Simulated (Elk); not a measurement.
# Which kernel shows the exciton? All-electron spectra of AgCl (Chlorargyrite)

Wanted: ε₂ and ε(0) of AgCl (Chlorargyrite) at five levels, with cost.

Calculated with Elk 11.2.3 (patched build); PBE with a scissors shift, linear response and BSE, all-electron APW+lo.

Report form: the programs' logs are mostly left out.

The database entry behind the starting cell differs from later determinations by our own check (an axis about 1.4 % short against later determinations), so it need not match the best structure at ambient conditions.

## Step 1: Set-up

Symmetry: Fm-3m, No. 225, cubic system. The conventional cell has a = 5.470 Å, b = 5.470 Å, c = 5.470 Å, α = 90.00°, β = 90.00°, γ = 90.00°. Nearest to Ag lie 6 Cl at 2.74 Å. Nearest to Cl lie 6 Ag at 2.74 Å. Farther neighbours and most contacts between anions are not listed.

The cell and positions come from the Crystallography Open Database and are kept as given unless a step says otherwise.

## Step 2: Ground state

elk.in reads:

```
tasks
  0

xctype
  20

rgkmax
  8.5

gmaxvr
  18.0

lmaxapw
  10

lmaxo
  8

nxlo
  2

lorbcnd
  .true.

autolinengy
  .true.

tshift
  .false.

ngridk
  6 6 6

swidth
  0.0005

maxscl
  80

sppath
  './'

avec
  0.0000000000 5.1684009509 5.1684009509
  5.1684009509 0.0000000000 5.1684009509
  5.1684009509 5.1684009509 0.0000000000

atoms
  2
  'Ag.in'
  1
  0.0000000000 0.0000000000 0.0000000000
  'Cl.in'
  1
  0.5000000000 0.5000000000 0.5000000000
```

Run with:

```console
$ OMP_NUM_THREADS=4 elk > log
```

The job ended after 10 s (4 threads of Arm Neoverse V1, shared host; peak memory 0.15 GiB; 27 s of CPU time).

Gap 0.90 eV, least direct gap 3.40 eV on this mesh.

## Step 3: TB09 potential

The TB09 potential is fitted to give wider gaps than a GGA at the cost of a density functional; the difference of the two least direct gaps sets the scissors shift.

elk.in: that of step 2 with these lines changed.

```diff
@@ -4,3 +4,3 @@
 xctype
-  20
+  100 208 12
 
@@ -18,9 +18,3 @@
 
-nxlo
-  2
-
 lorbcnd
-  .true.
-
-autolinengy
   .true.
@@ -37,3 +31,12 @@
 maxscl
-  80
+  35
+
+mixtype
+  3
+
+epspot
+  1.e-5
+
+epsengy
+  1.0
```

Run with:

```console
$ OMP_NUM_THREADS=4 elk > log
```

Elapsed: 43 s, on 4 threads; peak memory 0.19 GiB.

Gap 2.95 eV, least direct gap 4.95 eV on this mesh. The potential's own target was not met, but the gap had settled. The shift taken is 1.554 eV.

## Step 4: Shifted mesh for spectra

Spectra converge faster on a mesh shifted off the symmetry points, so the states are solved again there.

elk.in: that of step 3 with these lines changed.

```diff
@@ -4,3 +4,3 @@
 xctype
-  100 208 12
+  20
 
@@ -18,3 +18,9 @@
 
+nxlo
+  2
+
 lorbcnd
+  .true.
+
+autolinengy
   .true.
@@ -25,3 +31,3 @@
 ngridk
-  6 6 6
+  4 4 4
 
@@ -31,12 +37,9 @@
 maxscl
-  35
+  80
 
-mixtype
-  3
+vkloff
+  0.05 0.15 0.25
 
-epspot
-  1.e-5
-
-epsengy
-  1.0
+nempty
+  10
```

Run with:

```console
$ OMP_NUM_THREADS=4 elk > log
```

Wall time 24 s (4 threads); peak memory 0.17 GiB; 82 s of CPU time.

Gap 1.08 eV, least direct gap 3.16 eV on this mesh.

## Step 5: Independent particles

The simplest spectrum: a sum over transitions, no local fields.

elk.in: that of step 4 with these lines changed.

```diff
@@ -1,3 +1,4 @@
 tasks
-  0
+  120
+  121
 
@@ -33,8 +34,2 @@
 
-swidth
-  0.0005
-
-maxscl
-  80
-
 vkloff
@@ -44,2 +39,20 @@
   10
+
+swidth
+  0.00551
+
+scissor
+  0.05712
+
+gmaxrf
+  2.5
+
+wplot
+  279 100 0
+  0.0 0.5127
+
+optcomp
+  1 1
+  2 2
+  3 3
```

Run with:

```console
$ OMP_NUM_THREADS=4 elk > log
```

Run time: 2 s. Hardware: 4 threads; peak memory 0.12 GiB; 6.6 s of CPU time.

ε(0) = 4.73, tallest peak 8.40 at 6.65 eV.

## Step 6: RPA with local fields

Local fields come in through the Hartree kernel.

elk.in: that of step 5 with these lines changed.

```diff
@@ -1,4 +1,3 @@
 tasks
-  120
-  121
+  320
 
@@ -47,3 +46,3 @@
 gmaxrf
-  2.5
+  1.5
 
@@ -57,2 +56,5 @@
   3 3
+
+fxctype
+  1
```

Run with:

```console
$ OMP_NUM_THREADS=4 elk > log
```

Elapsed: 5.5 s, on 4 threads; peak memory 0.12 GiB.

ε(0) = 4.44, tallest peak 8.01 at 6.65 eV.

## Step 7: Bootstrap kernel

The bootstrap kernel is long-ranged and tied to the screening, and can bind an exciton.

elk.in: that of step 6 with these lines changed.

```diff
@@ -58,3 +58,3 @@
 fxctype
-  1
+  210
```

Run with:

```console
$ OMP_NUM_THREADS=4 elk > log
```

The job ended after 5.6 s (4 threads; peak memory 0.12 GiB; 20 s of CPU time).

ε(0) = 5.13, tallest peak 10.2 at 6.35 eV.

## Step 8: Adiabatic LDA kernel

A local kernel lacks the 1/q² term that binds excitons in a solid.

elk.in: that of step 7 with these lines changed.

```diff
@@ -58,3 +58,3 @@
 fxctype
-  210
+  3
```

Run with:

```console
$ OMP_NUM_THREADS=4 elk > log
```

Elapsed: 7.1 s, on 4 threads; peak memory 0.12 GiB.

ε(0) = 4.55, tallest peak 8.06 at 6.65 eV.

## Step 9: Inverse dielectric matrix

The static inverse dielectric matrix screens the electron-hole attraction in the next steps.

elk.in: that of step 8 with these lines changed.

```diff
@@ -1,3 +1,3 @@
 tasks
-  320
+  180
 
@@ -46,3 +46,3 @@
 gmaxrf
-  1.5
+  2.5
 
@@ -56,5 +56,2 @@
   3 3
-
-fxctype
-  3
```

Run with:

```console
$ OMP_NUM_THREADS=4 elk > log
```

It took 68 s on 4 threads; peak memory 0.13 GiB.

## Step 10: BSE

Light makes an electron and a hole together. The Bethe-Salpeter equation adds their screened attraction and their exchange, in a window of bands around the gap.

elk.in: that of step 9 with these lines changed.

```diff
@@ -1,3 +1,5 @@
 tasks
-  180
+  185
+  186
+  187
 
@@ -57,2 +59,8 @@
 
+nvbse
+  3
+
+ncbse
+  3
+
 sppath
```

Run with:

```console
$ OMP_NUM_THREADS=4 elk > log
```

Wall time 42 s (4 threads); peak memory 0.14 GiB; 3 min of CPU time.

ε(0) = 3.42, tallest peak 9.09 at 5.85 eV; lowest state 4.110 eV.

The ε₂, BSE has structure finer than the step of the table below, so its rows give means over 0.5 eV, whole bins alone (the curve runs from 0 to 13.9 eV). Peaks (eV: height): 4.75: 7.30, 5.85: 9.09, 8.60: 2.21.

Broadening 0.15 eV; scissors 1.55 eV from TB09; shifted mesh; transition window only; mean of xx, yy and zz. Limits: finite bands, cutoff and mesh; coarse k mesh; exciton not shown settled in the k mesh. The ε₂, BSE by photon energy; means over each step:

photon energy (eV), ε₂, BSE and a bar:
```
      0.5       0.01 
      1.0       0.03 
      1.5       0.04 
      2.0       0.07 
      2.5       0.11 
      3.0       0.19 #
      3.5       0.43 ##
      4.0       2.04 ########
      4.5       6.11 #########################
      5.0       6.17 #########################
      5.5       4.56 ###################
      6.0       7.27 ##############################
      6.5       3.08 #############
      7.0       2.58 ###########
      7.5       1.56 ######
      8.0       0.98 ####
      8.5       1.67 #######
      9.0       1.51 ######
      9.5       1.35 ######
     10.0       1.50 ######
     10.5       1.34 #####
     11.0       0.60 ##
     11.5       0.41 ##
     12.0       0.18 #
     12.5       0.06 
     13.0       0.05 
     13.5       0.09
```

## Step 11: BSE, triplet (no exchange term)

elk.in: that of step 10 with these lines changed.

```diff
@@ -65,2 +65,5 @@
 
+hxbse
+  .false.
+
 sppath
```

Run with:

```console
$ OMP_NUM_THREADS=4 elk > log
```

Run time: 30 s. Hardware: 4 threads; peak memory 0.13 GiB; 2.1 min of CPU time.

The lowest triplet lies at 4.058 eV; without spin-orbit coupling triplets are dark, so no spectrum is read.

## Step 12: BSE, no direct term

elk.in: that of step 11 with these lines changed.

```diff
@@ -65,3 +65,3 @@
 
-hxbse
+hdbse
   .false.
```

Run with:

```console
$ OMP_NUM_THREADS=4 elk > log
```

Wall time 12 s (4 threads); peak memory 0.14 GiB; 59 s of CPU time.

ε(0) = 3.03, tallest peak 7.80 at 6.70 eV; lowest state 4.729 eV.

## Step 13: BSE, fewer transitions

elk.in: that of step 12 with these lines changed.

```diff
@@ -60,9 +60,6 @@
 nvbse
-  3
+  2
 
 ncbse
-  3
-
-hdbse
-  .false.
+  2
```

Run with:

```console
$ OMP_NUM_THREADS=4 elk > log
```

Elapsed: 30 s, on 4 threads; peak memory 0.13 GiB.

ε(0) = 2.98, tallest peak 8.74 at 5.85 eV; lowest state 4.112 eV.

## Step 14: BSE, beyond Tamm-Dancoff

elk.in: that of step 13 with these lines changed.

```diff
@@ -60,6 +60,9 @@
 nvbse
-  2
+  3
 
 ncbse
-  2
+  3
+
+bsefull
+  .true.
```

Run with:

```console
$ OMP_NUM_THREADS=4 elk > log
```

It took 69 s on 4 threads; peak memory 0.17 GiB.

ε(0) = 3.42, tallest peak 9.10 at 5.85 eV; lowest state 4.110 eV.

## Step 15: BSE, no conduction bands

elk.in: that of step 14 with these lines changed.

```diff
@@ -63,6 +63,3 @@
 ncbse
-  3
-
-bsefull
-  .true.
+  0
```

Run with:

```console
$ OMP_NUM_THREADS=4 elk > log
```

Wall time 0.62 s (4 threads); peak memory 0.1 GiB.

The run stopped with an error after 0.62 s.

The program's words: Error(genidxbse): invalid number of valence or conduction transition states : 3 0

The fault put into this input: no conduction bands.

## Step 16: The spectra together

All on the shifted 4×4×4 mesh, broadened by 0.15 eV. Times are wall times on 4 threads of Arm Neoverse V1, shared host, good to a factor of about two. BSE times leave out the screening step.

```csv
level,ε(0),tallest peak (eV),height,lowest state (eV),binding (eV),time
independent particles,4.73,6.65,8.40,-,-,2 s
RPA with local fields,4.44,6.65,8.01,-,-,5.5 s
bootstrap kernel,5.13,6.35,10.2,-,-,5.6 s
adiabatic LDA kernel,4.55,6.65,8.06,-,-,7.1 s
BSE,3.42,5.85,9.09,4.110,0.608,42 s
"BSE, triplet (no exchange term)",-,-,-,4.058,0.660,30 s
"BSE, no direct term",3.03,6.70,7.80,4.729,-0.011,12 s
"BSE, fewer transitions",2.98,5.85,8.74,4.112,0.606,30 s
"BSE, beyond Tamm-Dancoff",3.42,5.85,9.10,4.110,0.608,69 s
```

## Step 17: What came out

```yaml
pbe_gap: 0.90 eV
tb09_gap: 2.95 eV (loop not fully converged; the shift rests on it)
lowest_exciton_bse: 4.11 eV (not settled in the k mesh)
kernel_nearest_to_bse: bootstrap kernel
```

In words: Judged by the weight under ε₂ up to 1 eV above the direct gap, bootstrap kernel comes nearest to BSE (97 % of it); the others hold 50 % (RPA with local fields), 50 % (adiabatic LDA kernel) and 49 % (independent particles). BSE puts the lowest exciton at 4.11 eV, 0.61 eV under the least direct gap on this mesh; one mesh cell's Coulomb term is 0.67 eV, so the binding is not shown settled. Local fields lower ε(0) from 4.73 to 4.44. BSE gives 3.42 from its narrow window of bands, against 3.03 without the direct term. No kernel puts its tallest peak under the direct gap; smaller peaks under it are not judged by this test. The variant «triplet (no exchange term)» moves the lowest state by −0.052 eV. The variant «no direct term» moves the lowest state by +0.619 eV. The variant «fewer transitions» moves the lowest state by +0.002 eV. The variant «beyond Tamm-Dancoff» moves the lowest state by under 1 meV. The mesh is coarse, so peak shapes are jagged and only trends between levels carry over. The shifted mesh breaks the symmetry, so axes that should agree can differ.

[Paths, hosts, dates, memory and timing lines, banners, echoed tables and standing remarks are left out of the program output.]

[Logs are printed without paths, hosts, clocks, repeated set-up lines and the standing remarks that a program may print on its own settings, such as how far it seeks lower states.]

[Runs of the session that timed out or met a known fault of the program may be left out.]

[Hosts, paths, dates, database ids (printed as entryN), source tags and the programs' standing remarks are cut or masked in the printed files.]
